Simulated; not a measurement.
# F_i (8-fold void) (+1) in a 54-atom cell of LiF (Fm-3m), part 2 of 2

Wanted: the geometry of F_i (8-fold void) at charge +1 in LiF (Fm-3m), and the states that it brings. We take a cell of 54 host atoms with 1 F put in.

Plane-wave PAW DFT, PBEsol; relaxation and single points of a defect supercell at fixed charge in a uniform background.

So far: Starting point; Relaxing the atoms, PBEsol.

**3. Single point**

Level of this step: plane-wave PAW DFT, PBEsol; single point of a charged defect supercell on the structure relaxed with PBEsol; PAW set soft_1.

The relaxed structure is kept and the sampling changed to a 2×2×2 shifted mesh. This run also reports how far each state near the gap is spread, and the spin density at the nuclei.

The sampling is now a 2×2×2 shifted mesh.

The input, qp1_M2.point/input.yaml:

```yaml
crystal:
  checkpoint: "../qp1_M2.relax.run"
  host: checkpoint
total_charge: 1
basis:
  ecutwfc: 420
  xc_grid: 2
hamiltonian:
  xc: pbesol
  pseudopotentials: { kind: paw, paw: { folder: soft_1 }, xc_functional: pbe }
kpoints:
  mp_grid: { grid: [2, 2, 2], shift: [0.5, 0.5, 0.5] }
magnetization:
  spin_polarized: true
  initial_magnetization: 2
  spin_locking: { lock_magnetization: hard }
scf:
  occupations: { method: fermi_dirac, width: 0.01 }
  max_iter: 80
output:
  forces: true
  eigenvalues: true
  charged_corrections:
    epsilon: 2.09
    static_epsilon: 9.46
    defect_position: [0.083333, 0.75, 0.75]
  eigenstates: { localisation: true }
  populations: true
  efg: {}
checkpoint:
  read: "../qp1_M2.relax.run"
  write: "../qp1_M2.point.run"
  compress: false
  write_wavefunctions: false
  write_every: 100000
```

Started as:

```sh
> dft run input.yaml --threads 4 --pin off --max-ram 7536MiB --backend cpu --events-out ev --progress --plain --runs-dir out
```

Numbers of over 12 decimals in the logs are rounded to 6 here.

Log:

```text
[...]
crystal.checkpoint: the structure is that of <dir>, a `relax` run, at its step 18: its result, under pbesol at a charge of 1 e; 55 atoms read, 0 with a starting moment; crystal.structure_sha256 for this input is
[...]
Crystal: 55 atoms, lattice volume = 434.138 Å³
Basis set: ecut = 420 eV, 8441 PW (Γ), exchange–correlation on 120×120×120 points (8 copies of the dense FFT grid, shifted against one another)
Bands: 194, of which v1, the nominal top of the filled ones, is band 138 counted from 1 (137 counted from 0)
Symmetry: 1 space group operations
[...]
k-points: 4 of 8 (time reversal used)
[...]
Stability of the state it starts from, as read at its close in the collinear treatment: not read negative (Ritz values of 1 − χ₀K, real part plus size of imaginary part, from 0.94 to 0.96, by its mixing steps under no symmetry); [...]
Starting moments: Σ|m| = 2 μB on 55 of 55 sites; this step starts from the density that it was given
[...]
iter 1 solved again at ethr=1.34e-5 eV; its pass at ethr=3.10e-3 eV (dr2=3.70e-2 eV) is discarded
[...]
SCF iter  10: F=-27974.257896 eV  HF=-27974.257896 eV  |F-HF|=7.82e-10  |Δ(HF+E_count)|=   1.14e-8  Δρ=2.22e-6 (↑1.21e-6 ↓2.22e-6)  dr2=2.53e-8  dr2_m=4.17e-9  M=2.000 μB ∫|m|=2.121 μB  ethr=3.62e-11  ⟨swp⟩=3.0  Hψ=3048  notcnv=0
SCF 1 converged in 10 iterations: F = -27974.257896 eV  dr2 = 2.53e-8
[...]
SCF converged after 10 iterations
[...]
Magnetization: 2.0000 μB (139.0000 up, 137.0000 down)
Absolute magnetization: 2.1211 μB (∫|ρ↑−ρ↓|, with the PAW one-centre terms)
[...]
Per-site moments (μB) at R_I (Å): [(-0.00045659, 0.790588), (0.00983045, 0.813601), (1.7685663532094684e-5, 0.801989), [... 52 left out ...]
Free energy (F): -27974.257896 eV
[...]
Internal energy: -27974.257896 eV  (E = F + TS)
E sigma→0 (E₀):  -27974.257896 eV
Fermi energy:    1.464922 (↑ 5.878345, ↓ 1.464901) eV
[...]
--- Forces (eV/Å), atoms counted from 1 ---
  atom   1  Li    -0.03057888     0.00356480     0.01374659
  atom   2  F      0.00175696    -0.00400912     0.00598604
  [... 2 atoms left out ...]
  atom   5  Li     0.01090180     0.01993927     0.02048504
  [... 6 atoms left out ...]
  atom  12  F      0.10927489    -0.10813010    -0.02981659
  atom  13  Li    -0.00875492    -0.00573854     0.02206797
  [... 2 atoms left out ...]
  atom  16  F     -0.01153397    -0.00898778     0.00088821
  atom  17  Li     0.00122327    -0.00030944    -0.00757650
  atom  18  F      0.03756621     0.04117218     0.06781994
  [... 16 atoms left out ...]
  atom  35  Li     0.02445345     0.01060396     0.02008423
  [... 12 atoms left out ...]
  atom  48  F     -0.00134503    -0.00141730    -0.00285852
  [... 5 atoms left out ...]
  atom  54  F     -0.10676759     0.11355862    -0.02667104
  atom  55  F     -0.09291125    -0.09609318    -0.15097539
  max |Σ_I F_I| component: 2.34e-5 eV/Å
--- PAW observables at the nuclei: V_zz in 10²¹ V/m², potentials from the cell's mean, atoms counted from 1 ---
  [... 8 lines on atoms farther from the defect left out ...]
  atom   5  Li V_zz =    +0.062806   η = 0.8416   by run symmetry: allowed
            electrostatic potential = -166.496511 V   contact ρ = 92.965414 e/Å³   contact ρ_s (e/Å³): all electrons -0.008103, valence -0.007971
  [... 12 lines on atoms farther from the defect left out ...]
  atom  12  F  V_zz =   +14.919718   η = 0.0741   by run symmetry: allowed
[...]
atom  13  Li V_zz =    +0.105482   η = 0.0187   by run symmetry: allowed
[...]
atom  16  F  V_zz =    -1.530003   η = 0.0791   by run symmetry: allowed
[...]
atom  17  Li V_zz =    -0.078615   η = 0.8092   by run symmetry: allowed
[...]
atom  18  F  V_zz =   +16.385394   η = 0.0674   by run symmetry: allowed
[...]
atom  35  Li V_zz =    +0.062904   η = 0.8889   by run symmetry: allowed
[...]
atom  48  F  V_zz =    +0.254378   η = 0.0245   by run symmetry: allowed
[...]
atom  54  F  V_zz =   +14.824177   η = 0.0686   by run symmetry: allowed
[...]
atom  55  F  V_zz =   -15.658113   η = 0.0232   by run symmetry: allowed
[...]
--- Charged-cell corrections in eV (Makov–Payne, q = +1.000 e, ε = 2.090 of the electrons, 9.460 with the ions) ---
[...]
E_corr1          = +1.314032  (monopole, q²α_M/2εL)
  F Makov-Payne    = n/a  (the rows are of the electrons' constant alone; dft place-levels tells what screens the charge)
[...]
--- Band table (eV; the first three rows and the last of 8) ---
[...]
[... further k-points left out ...]
--- Löwdin populations: 55 sites ---
  site symbol       q [e]    m [muB]
     0     Li      2.2177    -0.0013
     1      F      7.7106     0.0106
  [... 2 atoms left out ...]
     4     Li      2.2140    -0.0028
  [... 6 atoms left out ...]
    11      F      7.4597     0.3600
    12     Li      2.2092    -0.0031
  [... 2 atoms left out ...]
    15      F      7.7147     0.0060
    16     Li      2.2133    -0.0027
    17      F      7.4382     0.3862
  [... 16 atoms left out ...]
    34     Li      2.2139    -0.0028
  [... 12 atoms left out ...]
    47      F      7.7142     0.0018
  [... 5 atoms left out ...]
    53      F      7.4625     0.3559
    54      F      7.2469     0.6350
  spilling = 0.005520 (of n_electrons = 276.000000)
```

Elapsed: 56 s, on 4 threads of AMD EPYC 7R13 (Zen 3), shared host; peak memory 2 GiB; 3.4 min of CPU time.

In the SCF lines HF is the Harris–Foulkes energy and dr2 the Hartree energy of the density residual, in eV; the loop may stop once dr2 is under the threshold and the program's other checks hold. Hψ counts applications of the Hamiltonian.

Under PBEsol at a 2×2×2 shifted mesh the largest force component on this structure is 0.15 eV/Å, so it isn't at rest in these settings.

From eigenstates.tsv, first k-point; energies on the run's zero. The participation number counts the atoms that a state is spread over, of 55; bands count from 0.

| spin | band | energy (eV) | occupation | participation | largest share on | share |
| --- | --- | --- | --- | --- | --- | --- |
| down | 131 | 1.043 | 1.00 | 17.5 | F14 | 0.11 |
| down | 132 | 1.055 | 1.00 | 18.0 | F48 | 0.12 |
| down | 133 | 1.074 | 1.00 | 17.9 | F2 | 0.09 |
| down | 134 | 1.102 | 1.00 | 18.7 | F16 | 0.12 |
| down | 135 | 1.135 | 1.00 | 25.1 | F36 | 0.07 |
| down | 136 | 1.178 | 1.00 | 13.5 | F16 | 0.18 |
| down | 137 | 1.880 | 0.00 | 3.8 | F18 | 0.38 |
| down | 138 | 2.004 | 0.00 | 4.6 | F12 | 0.28 |
| down | 139 | 10.633 | 0.00 | 53.2 | F46 | 0.03 |
| down | 140 | 11.639 | 0.00 | 52.9 | Li43 | 0.02 |
| down | 141 | 12.003 | 0.00 | 47.8 | F44 | 0.04 |
| up | 133 | 1.018 | 1.00 | 18.1 | F48 | 0.12 |
| up | 134 | 1.022 | 1.00 | 18.1 | F2 | 0.09 |
| up | 135 | 1.054 | 1.00 | 17.6 | F46 | 0.12 |
| up | 136 | 1.060 | 1.00 | 12.6 | F16 | 0.19 |
| up | 137 | 1.124 | 1.00 | 22.9 | F2 | 0.08 |
| up | 138 | 1.131 | 1.00 | 24.4 | F14 | 0.08 |
| up | 139 | 10.615 | 0.00 | 53.3 | F46 | 0.03 |
| up | 140 | 11.617 | 0.00 | 52.9 | Li13 | 0.02 |
| up | 141 | 11.983 | 0.00 | 46.8 | F44 | 0.05 |
| up | 142 | 12.061 | 0.00 | 45.7 | F48 | 0.05 |
| up | 143 | 12.100 | 0.00 | 44.0 | F30 | 0.03 |

Under PBEsol at the first k-point of a 2×2×2 shifted mesh, the highest filled state is spin down, spread over 13 of 55 atoms, and the lowest empty one, 0.70 eV above it, is spin down, spread over 4 of 55 atoms.

Valence electrons by atom (Löwdin), nearest atoms first, with the excess over far atoms of the same element, which can also hold differences between inequivalent host sites (the log counts sites from 0):

| atom | distance from the centre (Å) | electrons | excess |
| --- | --- | --- | --- |
| F55 | 0.52 | 7.247 | -0.453 |
| Li5 | 1.84 | 2.214 | -0.004 |
| Li35 | 1.84 | 2.214 | -0.004 |
| Li17 | 1.85 | 2.213 | -0.004 |
| F16 | 1.86 | 7.715 | 0.015 |
| F18 | 2.06 | 7.438 | -0.261 |
| F54 | 2.10 | 7.463 | -0.237 |
| F12 | 2.11 | 7.460 | -0.240 |

The largest moments in the atoms' spheres: F55 0.60, F18 0.36, F12 0.34, F54 0.33, F24 0.10, F6 0.07 μB.

Isotropic hyperfine couplings from the contact spin densities (Fermi contact term with core polarisation, no dipolar part), the largest:

| atom | isotope | distance from the centre (Å) | contact spin density (e/Å³) | A (MHz) |
| --- | --- | --- | --- | --- |
| F18 | 19F | 2.06 | 0.276 | 86.1 |
| F12 | 19F | 2.11 | 0.243 | 75.8 |
| F54 | 19F | 2.10 | 0.233 | 72.7 |
| F55 | 19F | 0.52 | 0.0676 | 21.1 |
| F24 | 19F | 4.37 | 0.0571 | 17.8 |
| F6 | 19F | 4.33 | 0.0386 | 12.0 |
| F36 | 19F | 4.34 | 0.0343 | 10.7 |
| F16 | 19F | 1.86 | -0.0156 | -4.9 |
| F8 | 19F | 3.35 | -0.00614 | -1.9 |
| F50 | 19F | 3.36 | -0.00606 | -1.9 |

From the caveats of place-levels on the PBEsol run of this state at a 2×2×2 shifted mesh, each cut to its opening words:

- charge +1 (2 μB): it parts from the run at its places by a charge that spreads by about 1.4 Å along one vector (1.2 Å or more is wide), by its potential at epsilon 2.09, taken [...]
- charge +1 (2 μB): its displacements don't fall off away from the defect: farther atoms stand 0.02 Å off the host's places

**4. Outcome**

```
charge                                                                 : +1
total moment                                                           : 2.00 μB, locked in the input
energy over the lowest state of this charge, uncorrected               : 0.56 eV
energy gained in the first finished relaxation of this state as set up : 4.72 eV, from the start as set up
largest displacement from the places given at the start                : 0.55 Å
neighbours of F55                                                      : Li 1.76, F 1.98, F 2.01, F 2.02, Li 2.09, Li 2.09, Li 2.10 Å
correction by place-levels, image charge and alignment (PBEsol)        : 0.43 eV
highest filled state at the first k-point                              : spin down, spread over 13 of 55 atoms
lowest empty state at the first k-point                                : 0.70 eV above it, spin down, spread over 4 of 55 atoms
largest moment in an atom's sphere                                     : 0.60 μB on F55
```

At charge +1 the cell relaxes by 4.72 eV from its start (a figure that depends in part on that start) in its first finished relaxation; after the last one (PBEsol) atoms stand up to 0.55 Å from the places given at the start; at the first k-point the highest filled state is spread over 13 of 55 atoms and the lowest empty one lies 0.70 eV above it. place-levels (PBEsol) holds charge +1 at 0 μB (lowest) and 2 μB (0.50 eV over the lowest), and puts (+1/0) at 0.60 eV above the valence top, with a gap of 9.06 eV. Another run of this charge, with another spin or start, lies 0.56 eV lower under PBEsol at a 2×2×2 shifted mesh, so this is not the ground state. The energy fell by 4.724 eV from the randomly displaced start; against the sites as typed, Li13 ends farthest off, by 0.55 Å, once the mean shift is taken out. Keep in mind: the images are only 8.5 Å apart; PBEsol makes the gap too small and tends to spread out bound carriers; force components of up to 0.15 eV/Å remain in a run at the final settings.

[Logs are printed without paths, hosts, clocks, repeated set-up lines and the standing remarks that a program may print on its own settings, such as how far it seeks lower states.]

[Hosts, paths, dates, database ids (printed as entryN), source tags and the programs' standing remarks are cut or masked in the printed files.]

[A defect's name tells the site on which it was built; relaxed atoms can leave that site.]

[For some hosts the program warned that the k-mesh of the response run may be too coarse for force constants and the static dielectric constant; such warnings are not shown here.]
